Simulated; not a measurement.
# O_C (0) in a 54-atom cell of SiC (F-43m), part 2 of 2

Aim: the structure, spin and electronic states of O_C in SiC (F-43m) with charge 0. The model is a cell of 54 host atoms with 1 C taken out and 1 O put in.

Plane-wave PAW DFT, r2SCAN; relaxation and single points of a defect supercell.

So far: The starting structure; Relaxing the atoms, r2SCAN.

## Step 3: Single point on the relaxed structure

Level of this step: plane-wave PAW DFT, r2SCAN; single point of a neutral defect supercell on the structure relaxed with r2SCAN; PAW set soft_1.

This run also reports how far each state near the gap is spread.

q0.point/input.yaml reads:

```yaml
crystal:
  checkpoint: "../q0.relax.run"
  host: checkpoint
basis:
  ecutwfc: 500
  xc_grid: 2
hamiltonian:
  xc: r2scan
  pseudopotentials: { kind: paw, paw: { folder: soft_1 } }
kpoints:
  mp_grid: { grid: [2, 2, 2], shift: [0.5, 0.5, 0.5] }
scf:
  occupations: { method: fixed }
  max_iter: 60
output:
  forces: true
  eigenvalues: true
  charged_corrections:
    epsilon: 7.06
    static_epsilon: 10.43
    defect_position: [0.416667, 0.416667, 0.416667]
  eigenstates: { localisation: true }
  populations: true
  band_densities: [{ bands: [v1, v1] }, { bands: [c1, c1] }]
  write_density: true
  write_potential: true
  volumetric_format: npy
  elf: true
checkpoint:
  read: "../q0.relax.run"
  write: "../q0.point.run"
  compress: false
  write_wavefunctions: false
  write_every: 100000
```

Command:

```console
$ dft run input.yaml --threads 4 --pin off --max-ram 7536MiB --backend cpu --events-out ev --progress --plain --runs-dir out
```

Numbers of over 12 decimals in the logs are rounded to 6 here.

What it wrote:

```text
[...]
crystal.checkpoint: the structure is that of <dir>, a `relax` run, at its step 7: its result, under r2scan at a charge of 0 e; 54 atoms read, 0 with a starting moment; crystal.structure_sha256 for this input is
[...]
Crystal: 54 atoms, lattice volume = 558.142 Å³
Basis set: ecut = 500 eV, 14163 PW (Γ), exchange–correlation on 144×144×144 points (8 copies of the dense FFT grid, shifted against one another)
Bands: 163, of which v1, the nominal top of the filled ones, is band 109 counted from 1 (108 counted from 0)
Symmetry: 1 space group operations
[...]
k-points: 4 of 8 (time reversal used)
[...]
SCF iter   1: F=—  HF=-24380.623625 eV  |F-HF|=—  |Δ(HF+E_count)|=         —  Δρ=1.18e-6  dr2=5.85e-9  dr2_τ=7.35e-10  ethr=8.49e-12  ⟨swp⟩=3.0  Hψ=1528  notcnv=0
[...]
SCF iter   2: F=-24380.623625 eV  HF=-24380.623625 eV  |F-HF|=1.45e-9  |Δ(HF+E_count)|=   2.38e-9  Δρ=7.06e-7  dr2=2.18e-9  dr2_τ=6.35e-11  ethr=2.69e-12  ⟨swp⟩=8.0  Hψ=3189  notcnv=0
SCF 1 converged in 2 iterations: F = -24380.623625 eV  dr2 = 2.18e-9
[...]
SCF converged after 2 iterations
Free energy (F): -24380.623625 eV
[...]
Internal energy: -24380.623625 eV  (E = F + TS)
E sigma→0 (E₀):  -24380.623625 eV
Fermi energy:    11.361996 eV
[...]
--- Forces (eV/Å), atoms counted from 1 ---
  atom   1  Si     0.00026913    -0.00070309    -0.00155427
  atom   2  C     -0.00115031     0.00124517    -0.00097252
  [... 19 atoms left out ...]
  atom  22  C     -0.00630262     0.00541884    -0.00910666
  [... 1 atom left out ...]
  atom  24  C     -0.00608219     0.00470797    -0.00592033
  [... 1 atom left out ...]
  atom  26  C     -0.00005934     0.00134354    -0.00373249
  atom  27  Si     0.01099143     0.00407389     0.01794563
  atom  28  O     -0.00466851    -0.00675911    -0.00524255
  atom  29  Si     0.00857983     0.00146360     0.00595070
  [... 3 atoms left out ...]
  atom  33  Si    -0.00051450     0.00235169     0.00718309
  [... 6 atoms left out ...]
  atom  40  C     -0.00376385     0.00514958    -0.00678099
  [... 3 atoms left out ...]
  atom  44  C      0.00122359     0.00232150    -0.00378330
  atom  45  Si     0.00050226     0.00003781     0.01343639
  [... 9 atoms left out ...]
  max |Σ_I F_I| component: 5.57e-3 eV/Å
--- Band table (eV) ---
[...]
[... further k-points left out ...]
--- Löwdin populations: 54 sites ---
  site symbol       q [e]
     0     Si      2.9552
     1      C      4.9768
  [... 19 atoms left out ...]
    21      C      4.9677
  [... 1 atom left out ...]
    23      C      4.9659
  [... 1 atom left out ...]
    25      C      4.9676
    26     Si      2.9189
    27      O      6.6921
    28     Si      2.9334
  [... 3 atoms left out ...]
    32     Si      2.9344
  [... 6 atoms left out ...]
    39      C      4.9659
  [... 3 atoms left out ...]
    43      C      4.9658
    44     Si      2.9330
  [... 9 atoms left out ...]
  spilling = 0.010913 (of n_electrons = 218.000000)
--- Band densities, each state counted as filled ---
  window                                       electrons  max residual (eV)  cut levels
  bands: [v1, v1]                               2.000000             2.9e-9           0
  bands: [c1, c1]                               2.000000             2.3e-5           0
```

Elapsed: 21 s, on 4 threads of Arm Neoverse V2, shared host; peak memory 2.3 GiB.

From eigenstates.tsv, first k-point; energies on the run's zero. The participation number counts the atoms that a state is spread over, of 54; bands count from 0.

| spin | band | energy (eV) | occupation | participation | largest share on | share |
| --- | --- | --- | --- | --- | --- | --- |
| both | 103 | 8.558 | 2.00 | 33.2 | C2 | 0.05 |
| both | 104 | 8.646 | 2.00 | 38.8 | C14 | 0.04 |
| both | 105 | 8.647 | 2.00 | 38.8 | C6 | 0.05 |
| both | 106 | 9.172 | 2.00 | 34.8 | C50 | 0.05 |
| both | 107 | 9.173 | 2.00 | 34.8 | C42 | 0.05 |
| both | 108 | 11.362 | 2.00 | 23.3 | O28 | 0.09 |
| both | 109 | 12.206 | 0.00 | 49.0 | Si19 | 0.03 |
| both | 110 | 12.207 | 0.00 | 49.1 | Si7 | 0.03 |
| both | 111 | 12.633 | 0.00 | 45.4 | Si33 | 0.03 |
| both | 112 | 12.948 | 0.00 | 50.1 | Si33 | 0.04 |
| both | 113 | 12.950 | 0.00 | 50.2 | Si45 | 0.04 |

Under r2SCAN at the first k-point of a 2×2×2 shifted mesh, the highest filled state is spread over 23 of 54 atoms, and the lowest empty one, 0.84 eV above it, is spread over 49 of 54 atoms.

Löwdin populations of the atoms near the centre, and their excess over far atoms of the same element, which can also hold differences between inequivalent host sites (the log counts sites from 0):

```csv
atom,distance from the centre (Å),electrons,excess
O28,0.01,6.692,-
Si27,2.00,2.919,-0.036
Si45,2.01,2.933,-0.022
Si29,2.01,2.933,-0.022
Si33,2.02,2.934,-0.021
C40,3.07,4.966,-0.010
C22,3.07,4.968,-0.008
C44,3.07,4.966,-0.010
```

Smooth density of the highest filled band in the ac plane at fractional y = 0.417, through the centre, with atoms of C and O within 0.45 Å of it.

Values in units of 1e-2 Å⁻³, 13 rows by 16 columns, each cell a mean:
```
0.4 0.1 0.1 0.1 0.3 0.7 0.6 0.4 0.1 0.3 0.6 0.3 0.1 0.4 0.8 1.0
0.7 0.2 0.2 0.3 0.2 0.5 0.8 0.4 0.1 0.1 0.2 0.1 0.1 0.1 0.3 0.8
1.0 0.8 0.4 0.4 0.3 0.4 1.4 0.9 0.2 0.1 0.1 0.3 0.3 0.1 0.1 0.2
0.3 0.3 0.2 0.2 0.2 0.2 0.3 0.4 0.2 0.2 0.1 0.2 0.3 0.2 0.1 0.2
0.6 0.2 0.1 0.6 1.3 1.2 0.5 0.2 0.2 0.6 0.6 0.2 0.1 0.1 0.2 0.7
0.4 0.2 0.1 0.6 1.2 1.3 0.9 0.4 0.2 0.3 0.5 0.2 0.1 0.1 0.1 0.3
0.4 0.2 0.1 0.4 0.4 0.5 2.1 0.6 0.3 0.2 0.2 0.3 0.5 0.3 0.2 0.2
1.3 0.8 0.3 0.5 0.8 0.8 6.9 5.1 0.4 0.9 0.4 0.3 1.2 1.2 0.6 0.6
0.6 0.5 0.3 0.3 0.9 1.1 0.8 1.1 0.4 1.6 1.1 0.2 0.3 0.5 0.5 0.7
0.3 0.1 0.2 0.4 0.4 0.7 0.9 0.5 0.6 1.4 1.2 0.2 0.4 0.3 0.1 0.3
0.2 0.2 0.1 0.3 0.3 0.2 0.3 0.3 0.3 0.4 0.3 0.1 0.3 0.4 0.2 0.1
0.3 0.4 0.3 0.1 0.1 0.4 0.6 0.3 0.1 0.1 0.1 0.2 0.7 0.4 0.1 0.1
0.3 0.3 0.3 0.2 0.3 0.6 1.3 0.7 0.2 0.5 0.5 0.3 0.8 1.0 0.5 0.4
```
Columns run along a (9.2 Å), rows up along c (9.2 Å). Atoms in or near the plane, at fractional coordinates: C at (0.08, 0.08), C at (0.08, 0.42), C at (0.08, 0.75), C at (0.42, 0.08), O at (0.42, 0.42), C at (0.42, 0.75), C at (0.75, 0.08), C at (0.75, 0.42), C at (0.75, 0.75).

Smooth density of the lowest empty band in the ac plane at fractional y = 0.417, through the centre, with atoms of C and O within 0.45 Å of it.

Values in units of 1e-2 Å⁻³, 13 rows by 16 columns, each cell a mean:
```
0.3 0.1 0.1 0.1 0.5 1.0 1.0 0.5 0.2 0.3 0.3 0.2 0.2 0.2 0.2 0.3
0.4 0.2 0.1 0.2 0.3 0.5 0.7 0.5 0.2 0.1 0.1 0.1 0.1 0.1 0.2 0.3
0.7 0.5 0.3 0.3 0.4 0.8 1.0 0.4 0.1 0.1 0.2 0.5 0.3 0.1 0.1 0.2
0.4 0.8 0.7 0.4 0.4 0.5 0.7 0.5 0.2 0.3 0.3 0.5 0.6 0.3 0.1 0.2
0.5 0.4 0.3 0.4 1.1 1.4 0.8 0.3 0.2 0.4 0.7 0.4 0.2 0.1 0.2 0.4
0.5 0.3 0.1 0.3 0.7 1.2 1.2 0.7 0.3 0.2 0.3 0.3 0.1 0.1 0.2 0.3
0.6 0.6 0.2 0.4 0.3 0.5 1.8 0.8 0.6 0.4 0.2 0.2 0.2 0.3 0.4 0.4
1.0 0.8 0.5 0.7 1.3 1.1 7.9 4.5 0.6 1.2 0.5 0.5 0.9 0.6 0.7 0.9
0.8 0.3 0.3 0.5 1.9 2.1 1.3 1.3 0.3 1.5 1.2 0.4 0.8 0.6 0.6 1.1
0.4 0.1 0.2 0.4 0.6 1.6 1.5 0.6 0.3 0.8 0.9 0.4 0.4 0.3 0.2 0.5
0.2 0.2 0.2 0.3 0.3 0.3 0.5 0.4 0.2 0.2 0.3 0.5 0.3 0.2 0.1 0.1
0.4 0.6 0.3 0.1 0.1 0.3 0.8 0.7 0.3 0.2 0.4 0.9 0.6 0.2 0.1 0.1
0.3 0.5 0.4 0.2 0.4 0.7 1.1 0.8 0.5 0.5 0.4 0.4 0.7 0.6 0.3 0.3
```
Columns run along a (9.2 Å), rows up along c (9.2 Å). Atoms in or near the plane, at fractional coordinates: C at (0.08, 0.08), C at (0.08, 0.42), C at (0.08, 0.75), C at (0.42, 0.08), O at (0.42, 0.42), C at (0.42, 0.75), C at (0.75, 0.08), C at (0.75, 0.42), C at (0.75, 0.75).

ELF in the ac plane at fractional y = 0.417, through the centre, with atoms of C and O within 0.45 Å of it. It is the smooth field of the valence electrons, not physical close to the nuclei.

Values, 13 rows by 16 columns, each cell a mean:
```
0.46 0.55 0.49 0.53 0.38 0.39 0.55 0.50 0.52 0.44 0.34 0.51 0.53 0.50 0.52 0.34
0.82 0.59 0.19 0.10 0.42 0.80 0.72 0.31 0.08 0.27 0.74 0.80 0.46 0.12 0.14 0.60
0.67 0.51 0.60 0.28 0.43 0.71 0.51 0.61 0.38 0.28 0.68 0.57 0.56 0.51 0.21 0.57
0.80 0.36 0.67 0.76 0.46 0.79 0.50 0.49 0.82 0.50 0.70 0.69 0.36 0.81 0.64 0.54
0.55 0.70 0.66 0.77 0.47 0.48 0.75 0.67 0.72 0.53 0.32 0.65 0.68 0.69 0.67 0.29
0.71 0.46 0.20 0.20 0.26 0.44 0.37 0.22 0.16 0.30 0.65 0.65 0.35 0.16 0.21 0.54
0.77 0.69 0.48 0.15 0.21 0.70 0.74 0.47 0.11 0.28 0.70 0.74 0.65 0.33 0.14 0.57
0.70 0.21 0.66 0.68 0.32 0.67 0.62 0.70 0.52 0.37 0.76 0.51 0.29 0.76 0.49 0.59
0.72 0.73 0.72 0.82 0.46 0.40 0.64 0.70 0.62 0.37 0.51 0.78 0.69 0.78 0.73 0.35
0.54 0.44 0.32 0.34 0.39 0.56 0.45 0.20 0.14 0.33 0.57 0.51 0.40 0.31 0.34 0.44
0.85 0.72 0.30 0.09 0.42 0.81 0.81 0.50 0.12 0.29 0.76 0.83 0.61 0.19 0.12 0.60
0.64 0.28 0.66 0.44 0.44 0.71 0.32 0.53 0.57 0.34 0.70 0.46 0.39 0.66 0.33 0.59
0.83 0.59 0.72 0.83 0.45 0.74 0.71 0.61 0.85 0.56 0.60 0.81 0.55 0.81 0.71 0.46
```
Columns run along a (9.2 Å), rows up along c (9.2 Å). Atoms in or near the plane, at fractional coordinates: C at (0.08, 0.08), C at (0.08, 0.42), C at (0.08, 0.75), C at (0.42, 0.08), O at (0.42, 0.42), C at (0.42, 0.75), C at (0.75, 0.08), C at (0.75, 0.42), C at (0.75, 0.75).

From the caveats of place-levels on the r2SCAN run of this state at a 2×2×2 shifted mesh, each cut to its opening words:

- charge 0: a band-filling correction moves a carrier to the host's band edge, which changes its energy by -0.014 eV
- charge 0: its alignment with the host at atomic sites is doubtful: the mean over the far sites moves by -0.1763 eV from their farther parts to their nearer, more than [...]

## Step 4: Outcome

| Quantity | Value |
| --- | --- |
| charge | 0 |
| total moment | none, the run has no spin polarisation |
| energy gained in the first finished relaxation of this state as set up | 2.97 eV, from the randomly displaced start |
| largest displacement from the ideal sites | 0.13 Å |
| neighbours of O28 | Si 2.00, Si 2.01, Si 2.01, Si 2.02, C 3.07, C 3.07, C 3.07, C 3.07, C 3.07, C 3.07, C 3.07, C 3.08, C 3.08, C 3.08 Å |
| move of O28 off its site | 0.01 Å |
| highest filled state at the first k-point | spread over 23 of 54 atoms |
| lowest empty state at the first k-point | 0.84 eV above it, spread over 49 of 54 atoms |

**Reading.** At charge 0 the cell relaxes by 2.97 eV from its start (a figure that depends in part on that start) in its first finished relaxation; after the last one (r2SCAN) atoms stand up to 0.13 Å from the ideal sites; at the first k-point the highest filled state is spread over 23 of 54 atoms and the lowest empty one lies 0.84 eV above it. place-levels (r2SCAN) holds charge 0 at 0 μB (lowest) and 2 μB (0.70 eV over the lowest), and puts (+1/0) at 1.77 eV (with band filling) and (0/−1) at 1.87 eV (with band filling) above the valence top, with a gap of 1.71 eV. The energy fell by 2.966 eV from the randomly displaced start; against the sites as typed, Si33 ends farthest off, by 0.13 Å, once the mean shift is taken out. Under r2SCAN at a 2×2×2 shifted mesh, the place-levels run that reads this state adds a band-filling term of -0.01 eV, which it does where it finds carriers beyond a band edge of the host. What this leaves open: r2SCAN makes the gap too small and tends to spread out bound carriers.

[Logs are printed without paths, hosts, clocks, repeated set-up lines and the standing remarks that a program may print on its own settings, such as how far it seeks lower states.]

[Hosts, paths, dates, database ids (printed as entryN), source tags and the programs' standing remarks are cut or masked in the printed files.]

[A defect's name tells the site on which it was built; relaxed atoms can leave that site.]

[For some hosts the program warned that the k-mesh of the response run may be too coarse for force constants and the static dielectric constant; such warnings are not shown here.]
